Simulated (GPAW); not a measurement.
HgS (P3_221), treated twice.

```cif
data_structure
_symmetry_space_group_name_H-M 'P 1'
_symmetry_Int_Tables_number 1
_cell_length_a 4.4307
_cell_length_b 4.4307
_cell_length_c 9.7456
_cell_angle_alpha 90.000
_cell_angle_beta 90.000
_cell_angle_gamma 120.000
_cell_volume 165.69
loop_
_atom_site_label
_atom_site_type_symbol
_atom_site_fract_x
_atom_site_fract_y
_atom_site_fract_z
_atom_site_occupancy
Hg1 Hg 0.24155 0.00000 0.66667 1
Hg2 Hg 0.75845 0.75845 0.00000 1
Hg3 Hg 0.00000 0.24155 0.33333 1
S4 S 0.54349 0.00000 0.16667 1
S5 S 0.45651 0.45651 0.50000 1
S6 S 0.00000 0.54349 0.83333 1
```

The cell and positions are those that the Materials Project relaxed with its own functionals (PBE, PBE+U or r2SCAN), kept fixed. Spin-orbit coupling is left out unless a run names it.

The first (GPAW, G0W0 on PBE, PAW, 3×3×2 mesh, 174 bands, screening to 60 eV, Godby-Needs plasmon pole) moved the gap on the mesh from 1.71 eV to 2.75 eV.

Q: What gap does the second give (GPAW, one-shot HSE06 on PBE, PAW, 3×3×2 mesh, static)?

2.58 eV, that is −0.17 eV from the first. A hybrid holds a fixed share of exchange, and no screening is computed.

The 3×3×2 mesh is coarse for this cell, which bears on the long-range parts of exchange and screening.

Measured cost of this study's runs, whether or not they are used above (GPAW, HgS, 6 atoms, cutoff 450 eV), all on 4 MPI ranks of Arm Neoverse V1, shared host:

| run | level | k-mesh | bands | screening cutoff | frequencies | wall time |
| --- | --- | --- | --- | --- | --- | --- |
| SCF | PBE | 6×6×4 | – | – | – | 57 s |
| states at fixed density | PBE | 3×3×2 | 386 | – | – | 98 s |
| G0W0 | PBE | 3×3×2 | 174 | 60 eV | plasmon pole | 75 s |
| hybrid levels | HSE06 on PBE | 3×3×2 | – | – | – | 4.8 s |

Each time is that of one step. Some steps read the files of earlier runs, which need not all be listed here.

[Paths, hosts, dates, memory and timing lines, banners, echoed tables and standing remarks are left out of the program output.]

[Logs are printed without paths, hosts, clocks, repeated set-up lines and the standing remarks that a program may print on its own settings, such as how far it seeks lower states.]

[Runs of the session that timed out or met a known fault of the program may be left out.]

[Hosts, paths, dates, database ids (printed as entryN), source tags and the programs' standing remarks are cut or masked in the printed files.]
